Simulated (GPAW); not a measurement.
## As K-edge XANES of As on a P site in NbPS

Aim: near-edge spectra at the defect, next to it and farther off in As on a P site in NbPS.

Main program and level: GPAW 26.7.0; X-ray absorption from dipole matrix elements to empty bands, plane-wave PAW LDA.

### Step 1. The structure

The cell holds 24 atoms: 8 Nb, 8 S, 1 As and 7 P. Cell: a = 6.620 Å, b = 6.876 Å, c = 9.406 Å, α = 79.5°, β = 75.5°, γ = 105.1°. It derives from NbPS. As on a P site, neutral, in a 24-site supercell of NbPS.

### Step 2. Relaxation

Bond lengths around the absorber set the edge shape, so the atoms are relaxed before any spectrum.

Contents of relax.py:

```python
import numpy as np
from ase import Atoms
from ase.parallel import parprint, paropen
from gpaw import GPAW, PW, FermiDirac, Mixer, MixerDif, setup_paths
from ase.optimize import BFGS

atoms = Atoms('Nb8S8AsP7',
    cell=[[1.719, 2.3625, 5.94],
     [-6.876, 0, 0],
     [-1.719, -7.0875, 5.94]],
    scaled_positions=[[0.4348, 0.1558, 0.8116],
     [0.9348, 0.4058, 0.3116],
     [0.4348, 0.6558, 0.8116],
     [0.9348, 0.9058, 0.3116],
     [0.5652, 0.8442, 0.1884],
     [0.0652, 0.0942, 0.6884],
     [0.5652, 0.3442, 0.1884],
     [0.0652, 0.5942, 0.6884],
     [0.318, 0.053, 0.106],
     [0.818, 0.303, 0.606],
     [0.318, 0.553, 0.106],
     [0.818, 0.803, 0.606],
     [0.182, 0.197, 0.394],
     [0.682, 0.447, 0.894],
     [0.182, 0.697, 0.394],
     [0.682, 0.947, 0.894],
     [0.8825, 0.19125, 0.1175],
     [0.3825, 0.44125, 0.6175],
     [0.8825, 0.69125, 0.1175],
     [0.3825, 0.94125, 0.6175],
     [0.1175, 0.80875, 0.8825],
     [0.6175, 0.05875, 0.3825],
     [0.1175, 0.30875, 0.8825],
     [0.6175, 0.55875, 0.3825]],
    pbc=True)
atoms.calc = GPAW(legacy_gpaw=True, mode=PW(400), xc='LDA', setups={},
    kpts={'size': (3, 3, 2), 'gamma': True}, occupations=FermiDirac(0.08),
    charge=0, mixer=Mixer(0.1, 5, 50), maxiter=150,
    convergence={'density': 0.0001}, txt='relax.txt')
steps = []
opt = BFGS(atoms, logfile='-')
opt.attach(lambda: steps.append([atoms.get_potential_energy(), float(np.linalg.norm(atoms.get_forces(), axis=1).max())]))
done = opt.run(fmax=0.06, steps=35)
out = dict(done=bool(done), steps=steps, frac=atoms.get_scaled_positions().tolist())
import json
with paropen('out.json', 'w') as f:
    json.dump(out, f)
```

Run with:

```bash
> OMP_NUM_THREADS=1 mpirun -n 4 gpaw python relax.py
```

Numbers of over 12 decimals in the logs are rounded to 6 here.

The program printed:

```text
Input parameters:
  convergence: {density: 0.0001}
  kpts: {gamma: True,
         size: (3, 3, 2)}
  maxiter: 150
  mixer: {backend: pulay,
          beta: 0.1,
          method: separate,
          nmaxold: 5,
          weight: 50}
  mode: {ecut: 400.0,
         name: pw}
  occupations: {fixmagmom: False,
                name: fermi-dirac,
                width: 0.08}

Initialize ...

[... PAW data sets ...]

[...]
Forces in eV/Ang:
[...]
22 P     0.00682    0.00604    0.00598
 23 P     0.00126    0.01441   -0.01823
Step     Time          Energy          fmax
BFGS:    0 22:51:02     -199.003193        1.714628
BFGS:    1 22:51:57     -199.092515        1.243426
BFGS:    2 22:53:00     -199.210316        0.165964
BFGS:    3 22:53:42     -199.214820        0.143036
[...]
BFGS:    7 22:56:23     -199.224797        0.060406
BFGS:    8 22:56:56     -199.225493        0.045981
[key lines of the parts left out:]
Converged after 7 iterations.
Dipole moment: (2.078529, 1.465347, 0.627308) |e|*Ang
Free energy:   -199.225493
Fermi level: 10.34423
```

The job ended after 7.3 min (4 MPI ranks of Arm Neoverse V1, shared host; peak memory 0.36 GiB; 29 min of CPU time).

In 8 steps the energy fell by 209 meV (energies extrapolated to zero smearing) and the largest force to 0.046 eV/Å. Atom 23 (P; the text counts from 1, the script from 0) is among those that moved most, by 0.11 Å.

### Step 3. Ground state of the crystal

A plain self-consistent run shows whether there is a gap, which decides the set-up of the core-hole run.

Contents of scf.py:

```python
import numpy as np
from ase import Atoms
from ase.parallel import parprint, paropen
from gpaw import GPAW, PW, FermiDirac, Mixer, MixerDif, setup_paths
from gpaw.test import gen
setup_paths.insert(0, '.')
gen('As', name='nch1s', xcname='LDA', corehole=(1, 0, 0), write_xml=True)
from gpaw.mpi import world
world.barrier()

atoms = Atoms('Nb8S8AsP7',
    cell=[[1.719, 2.3625, 5.94],
     [-6.876, 0, 0],
     [-1.719, -7.0875, 5.94]],
    scaled_positions=[[0.4389365, 0.1550697, 0.8121103],
     [0.9349097, 0.4096436, 0.3167719],
     [0.4390824, 0.6586235, 0.8114366],
     [0.935535, 0.8997031, 0.3165202],
     [0.5592277, 0.8376263, 0.1882476],
     [0.064349, 0.0928548, 0.6856598],
     [0.5579044, 0.3471756, 0.1890517],
     [0.0641046, 0.596249, 0.6862044],
     [0.3194678, 0.0515825, 0.1078028],
     [0.8187376, 0.3028114, 0.6080747],
     [0.3153435, 0.5528392, 0.1063914],
     [0.8182269, 0.8019409, 0.6071257],
     [0.1780631, 0.1969027, 0.3936996],
     [0.6802012, 0.4478313, 0.8940921],
     [0.1824085, 0.696816, 0.3948979],
     [0.6816566, 0.9463516, 0.8937638],
     [0.8851779, 0.1923173, 0.1157401],
     [0.3823567, 0.4407547, 0.6185496],
     [0.8795207, 0.689504, 0.1212217],
     [0.3814398, 0.9406514, 0.6195491],
     [0.1190395, 0.8099779, 0.8802547],
     [0.6177663, 0.0592316, 0.3812401],
     [0.1286506, 0.3143953, 0.8705649],
     [0.6180469, 0.5592172, 0.3808866]],
    pbc=True)
atoms.calc = calc = GPAW(legacy_gpaw=True, mode=PW(400), xc='LDA', setups={16: 'nch1s'},
    kpts={'size': (3, 3, 2), 'gamma': True}, occupations=FermiDirac(0.05),
    charge=0, mixer=Mixer(0.1, 5, 50), maxiter=150,
    convergence={'density': 0.0001}, txt='scf.txt')
energy = atoms.get_potential_energy() + calc.get_reference_energy()
ef = calc.get_fermi_level()
out = dict(energy=energy, fermi=ef, forces=atoms.get_forces().tolist())
parprint(f'all-electron energy {energy:.4f} eV, Fermi level {ef:.4f} eV')
ev = np.array([[calc.get_eigenvalues(k, s) for k in range(len(calc.get_ibz_k_points()))] for s in range(calc.get_number_of_spins())])
out['homo'], out['lumo'], out['counts'] = ev[ev < ef].max(), ev[ev > ef].min(), sorted(set((ev < ef).sum((0, 2)).tolist()))
out['filled'] = (ev[:, 0] < ef).sum(1).tolist()
import json
with paropen('out.json', 'w') as f:
    json.dump(out, f)
```

Run with:

```bash
> OMP_NUM_THREADS=1 mpirun -n 4 gpaw python scf.py
```

The program printed:

```text
Input parameters:
  convergence: {density: 0.0001}
  kpts: {gamma: True,
         size: (3, 3, 2)}
  maxiter: 150
  mixer: {backend: pulay,
          beta: 0.1,
          method: separate,
          nmaxold: 5,
          weight: 50}
  mode: {ecut: 400.0,
         name: pw}
  occupations: {fixmagmom: False,
                name: fermi-dirac,
                width: 0.05}
  setups: {16: nch1s}

Initialize ...

[... PAW data sets ...]

Reference energy: -1043289.060482  # eV

Spin-paired calculation

[... convergence settings ...]
Symmetries present (total): 1
  [... symmetry matrices ...]

18 k-points: 3 x 3 x 2 Monkhorst-Pack grid + [0.000000,0.000000,1/4]
10 k-points in the irreducible part of the Brillouin zone
       k-points in crystal coordinates                weights
   0:     0.00000000    0.00000000    0.00000000          1/18
   1:     0.00000000    0.00000000    0.50000000          1/18
   2:     0.00000000    0.33333333    0.00000000          2/18
   3:     0.00000000    0.33333333    0.50000000          2/18
   4:     0.33333333   -0.33333333    0.00000000          2/18
   5:     0.33333333   -0.33333333    0.50000000          2/18
   6:     0.33333333    0.00000000    0.00000000          2/18
   7:     0.33333333    0.00000000    0.50000000          2/18
   8:     0.33333333    0.33333333    0.00000000          2/18
   9:     0.33333333    0.33333333    0.50000000          2/18

Wave functions: Plane wave expansion
  Cutoff energy: 400.000 eV
  Number of coefficients (min, max): 7004, 7043
  Pulay-stress correction: 0.000000 eV/Ang^3 (de/decut=0.000000)
  Using FFTW library
  Wavefunction extrapolation:
    Improved wavefunction reuse through dual PAW basis

Occupation numbers: Fermi-Dirac:
  width: 0.0500  # eV

Eigensolver
   Davidson(niter=2)

Densities:
  Coarse grid: 32*32*45 grid
  Fine grid: 64*64*90 grid
  Total Charge: 0.000000

Density mixing:
  Method: separate
  Backend: pulay
  Linear mixing parameter: 0.1
  old densities: 5
  Width of damping distribution: 1.1
  Damping of long wavelength oscillations: 50

[... Hamiltonian set-up ...]
Number of atoms: 24
Number of atomic orbitals: 168
Number of bands in calculation: 120
Number of valence electrons: 192
Bands to converge: occupied

... initialized

Initializing position-dependent things.

Density initialized from atomic densities
Creating initial wave functions:
  120 bands from LCAO basis set

        S     SNS     S Nb
                    P        As
                   P       P
            Nb Nb    Nb Nb
         P       P
       P        P
            NbS    S Nb     S

Atomic positions and initial magnetic moments

Positions:
   0 Nb    -1.707745   -4.718844    7.431218    ( 0.0000,  0.0000,  0.0000)
   1 Nb    -1.754131   -0.036397    7.434989    ( 0.0000,  0.0000,  0.0000)
   2 Nb    -5.168772   -4.713725    7.428083    ( 0.0000,  0.0000,  0.0000)
   3 Nb    -5.122272   -0.033135    7.437208    ( 0.0000,  0.0000,  0.0000)
   4 Nb    -5.121804   -0.013029    4.440003    ( 0.0000,  0.0000,  0.0000)
   5 Nb    -1.706503   -4.707589    4.455052    ( 0.0000,  0.0000,  0.0000)
   6 Nb    -1.753122   -0.021855    4.436919    ( 0.0000,  0.0000,  0.0000)
[...]
21 P     -0.000688   -1.242566    5.934098    ( 0.0000,  0.0000,  0.0000)
  22 P     -3.437133   -5.866192    5.935340    ( 0.0000,  0.0000,  0.0000)
  23 P     -3.437499   -1.239398    5.933665    ( 0.0000,  0.0000,  0.0000)

Unit cell:
           periodic     x           y           z      points  spacing
  1. axis:    yes    1.719000    2.362500    5.940000    32     0.1897
  2. axis:    yes   -6.876000    0.000000    0.000000    32     0.2001
  3. axis:    yes   -1.719000   -7.087500    5.940000    45     0.1951

  Lengths:   6.619665   6.876000   9.405914
  Angles:   79.469590  75.504981 105.051123

Effective grid spacing dv^(1/3) = 0.2031

iter:   1  -211.152630
iter:   2  -204.724289   -0.83  -1.04
iter:   3  -199.781826   -0.37  -1.14
iter:   4  -199.959517   -2.06  -1.34
iter:   5  -199.264045   -1.41  -1.40
iter:   6  -199.700709   -1.15  -1.84
iter:   7  -199.099536   -1.86  -1.77
iter:   8  -199.083777   -2.66  -2.27
iter:   9  -199.074328c  -4.03  -2.46
iter:  10  -199.073008c  -3.91  -2.71
iter:  11  -199.072322c  -4.56  -2.88
iter:  12  -199.071990c  -5.32  -2.94
iter:  13  -199.071244c  -4.90  -3.02
iter:  14  -199.071261c  -5.77  -3.65
iter:  15  -199.071261c  -5.95  -3.74
iter:  16  -199.071243c  -6.74  -3.80
iter:  17  -199.071227c  -7.02  -3.91
iter:  18  -199.071223c  -7.33  -4.11c
iter:  19  -199.071219c  -7.79c -4.51c

Converged after 19 iterations.

Dipole moment: (2.078019, 1.466307, 0.627186) |e|*Ang

Energy contributions relative to reference atoms: (reference = -1043289.060482)

Kinetic:        +99.016156
Potential:     -127.293351
External:        +0.000000
XC:            -169.866072
Entropy (-ST):   -0.124225
Local:           -0.865840
SIC:             +0.000000
--------------------------
Free energy:   -199.133332
Extrapolated:  -199.071219

Showing only first 2 kpts
 Kpt  Band  Eigenvalues  Occupancy
  0    94      9.88660    1.99982
  0    95     10.41900    0.42495
  0    96     10.42287    0.39959
  0    97     10.47233    0.16992

  1    94     10.06568    1.99369
  1    95     10.29905    1.49631
  1    96     10.57388    0.02407
  1    97     10.60838    0.01215

Fermi level: 10.35349

No gap
No difference between direct/indirect transitions

Forces in eV/Ang:
  0 Nb    0.00337   -0.03459   -0.03091
  1 Nb   -0.00431   -0.01924   -0.01189
  2 Nb    0.00479   -0.02623   -0.03681
  3 Nb    0.01384   -0.02301   -0.00883
  4 Nb    0.00264    0.01650    0.00116
  5 Nb   -0.00562    0.00852    0.05129
  6 Nb   -0.00979    0.00770   -0.00672
[...]
21 P     0.00003   -0.00361   -0.02110
 22 P     0.00880    0.00722   -0.00113
 23 P     0.00432    0.00897   -0.02336
Scalar-relativistic atomic LDA calculation for As (Arsenic, Z=33)
Core hole in 1s state (1s occupation: 2.0)
600 radial gridpoints.
|------------------------------------------------|
|------------------------------------------------|
[... the atom generator's iteration count ...]

Energy contributions:
-------------------------
Kinetic:    +2298.810624
XC:           -80.495842
Potential:  -4475.454781
-------------------------
Total:      -2257.139999

state      eigenvalue         ekin         rmax
-----------------------------------------------
1s^2.0 :  -429.649646   549.714764        0.030
2s^2.0 :   -54.524652   106.313752        0.170
2p^6.0 :   -47.885737   103.662753        0.136
3s^2.0 :    -6.960589    24.669262        0.522
3p^6.0 :    -4.903404    22.221985        0.521
3d^10.0:    -1.502997    17.049353        0.475
4s^2.0 :    -0.539904     3.098002        1.606
4p^3.0 :    -0.196323     1.805704        1.971
-----------------------------------------------
(units: Bohr and Hartree)

Generating PAW setup
Kinetic energy of the core from tauc = 2313.918695
Cutoffs:
rc(s)=2.000
rc(p)=2.000
rc(d)=2.000
rc(vbar)=1.800
rc(comp)=2.000
rc(nct)=2.000

Kinetic energy of the core states: 2287.197508
Charge: 0.0
Core electrons: 28.0
Valence electrons: 5.0
Pseudo-core charge: 1.220635
Shape function alpha=2.500
Pseudo-electron charge 6.693983
state    eigenvalue         norm
--------------------------------
4s(2) :    -0.539904     1.201804
*s    :     0.460096
4p(3) :    -0.196323     1.023247
*p    :     0.803677
*d    :     0.000000
--------------------------------

Diagonalizing with gridspacing h=0.050

state   all-electron     PAW
-------------------------------
4s:      -0.539904    -0.540221
4p:      -0.196323    -0.196570
*d:                    0.036990
*f:                    0.071517
-------------------------------
all-electron energy -1043488.1317 eV, Fermi level 10.3535 eV
```

Wall time 97 s (4 MPI ranks); peak memory 0.34 GiB.

The mesh shows no gap, so the system is treated as a metal and the core electron is put at the Fermi level (neutral cell).

### Step 4. Reference energy of the cell

The photon energy needs a difference of total energies, so the cell and mesh of the coming hole run are first run without a hole.

scf.py: that of step 3 with these lines changed.

```diff
@@ -40,3 +40,3 @@
 atoms.calc = calc = GPAW(legacy_gpaw=True, mode=PW(400), xc='LDA', setups={16: 'nch1s'},
-    kpts={'size': (3, 3, 2), 'gamma': True}, occupations=FermiDirac(0.05),
+    kpts={'size': (3, 2, 2), 'gamma': True}, occupations=FermiDirac(0.1),
     charge=0, mixer=Mixer(0.1, 5, 50), maxiter=150,
```

The program printed:

```text
Input parameters:
  convergence: {density: 0.0001}
  kpts: {gamma: True,
         size: (3, 2, 2)}
  maxiter: 150
  mixer: {backend: pulay,
          beta: 0.1,
          method: separate,
          nmaxold: 5,
          weight: 50}
  mode: {ecut: 400.0,
         name: pw}
  occupations: {fixmagmom: False,
                name: fermi-dirac,
                width: 0.1}
  setups: {16: nch1s}

Initialize ...

[...]
4s(2) :    -0.539904     1.201804
*s    :     0.460096
4p(3) :    -0.196323     1.023247
*p    :     0.803677
*d    :     0.000000
--------------------------------

Diagonalizing with gridspacing h=0.050

state   all-electron     PAW
-------------------------------
4s:      -0.539904    -0.540221
4p:      -0.196323    -0.196570
*d:                    0.036990
*f:                    0.071517
-------------------------------
all-electron energy -1043487.9851 eV, Fermi level 10.3350 eV
[key lines of the parts left out:]
Converged after 21 iterations.
Dipole moment: (2.093246, 1.476524, 0.623858) |e|*Ang
Free energy:   -199.166269
Fermi level: 10.33504
```

The job ended after 81 s (4 MPI ranks; peak memory 0.4 GiB; 5.4 min of CPU time).

Reference energy: -1043487.985 eV with the cores included.

(Part 1 of 3 ends here.)

[Banner, clock and machine lines of the logs are left out without a mark of their own.]

[Logs are printed without paths, hosts, clocks, repeated set-up lines and the standing remarks that a program may print on its own settings, such as how far it seeks lower states.]

[Hosts, paths, dates, database ids (printed as entryN), source tags and the programs' standing remarks are cut or masked in the printed files.]

[Lists of maxima count a maximum above −3 eV only where it reaches 4 % of the highest in the window and stands out from its surroundings by 2 % of it (1.5 % where it reaches 55 %); shoulders and weaker maxima are passed over, and of the rest the first, up to two pre-edge ones and the few strongest are named.]
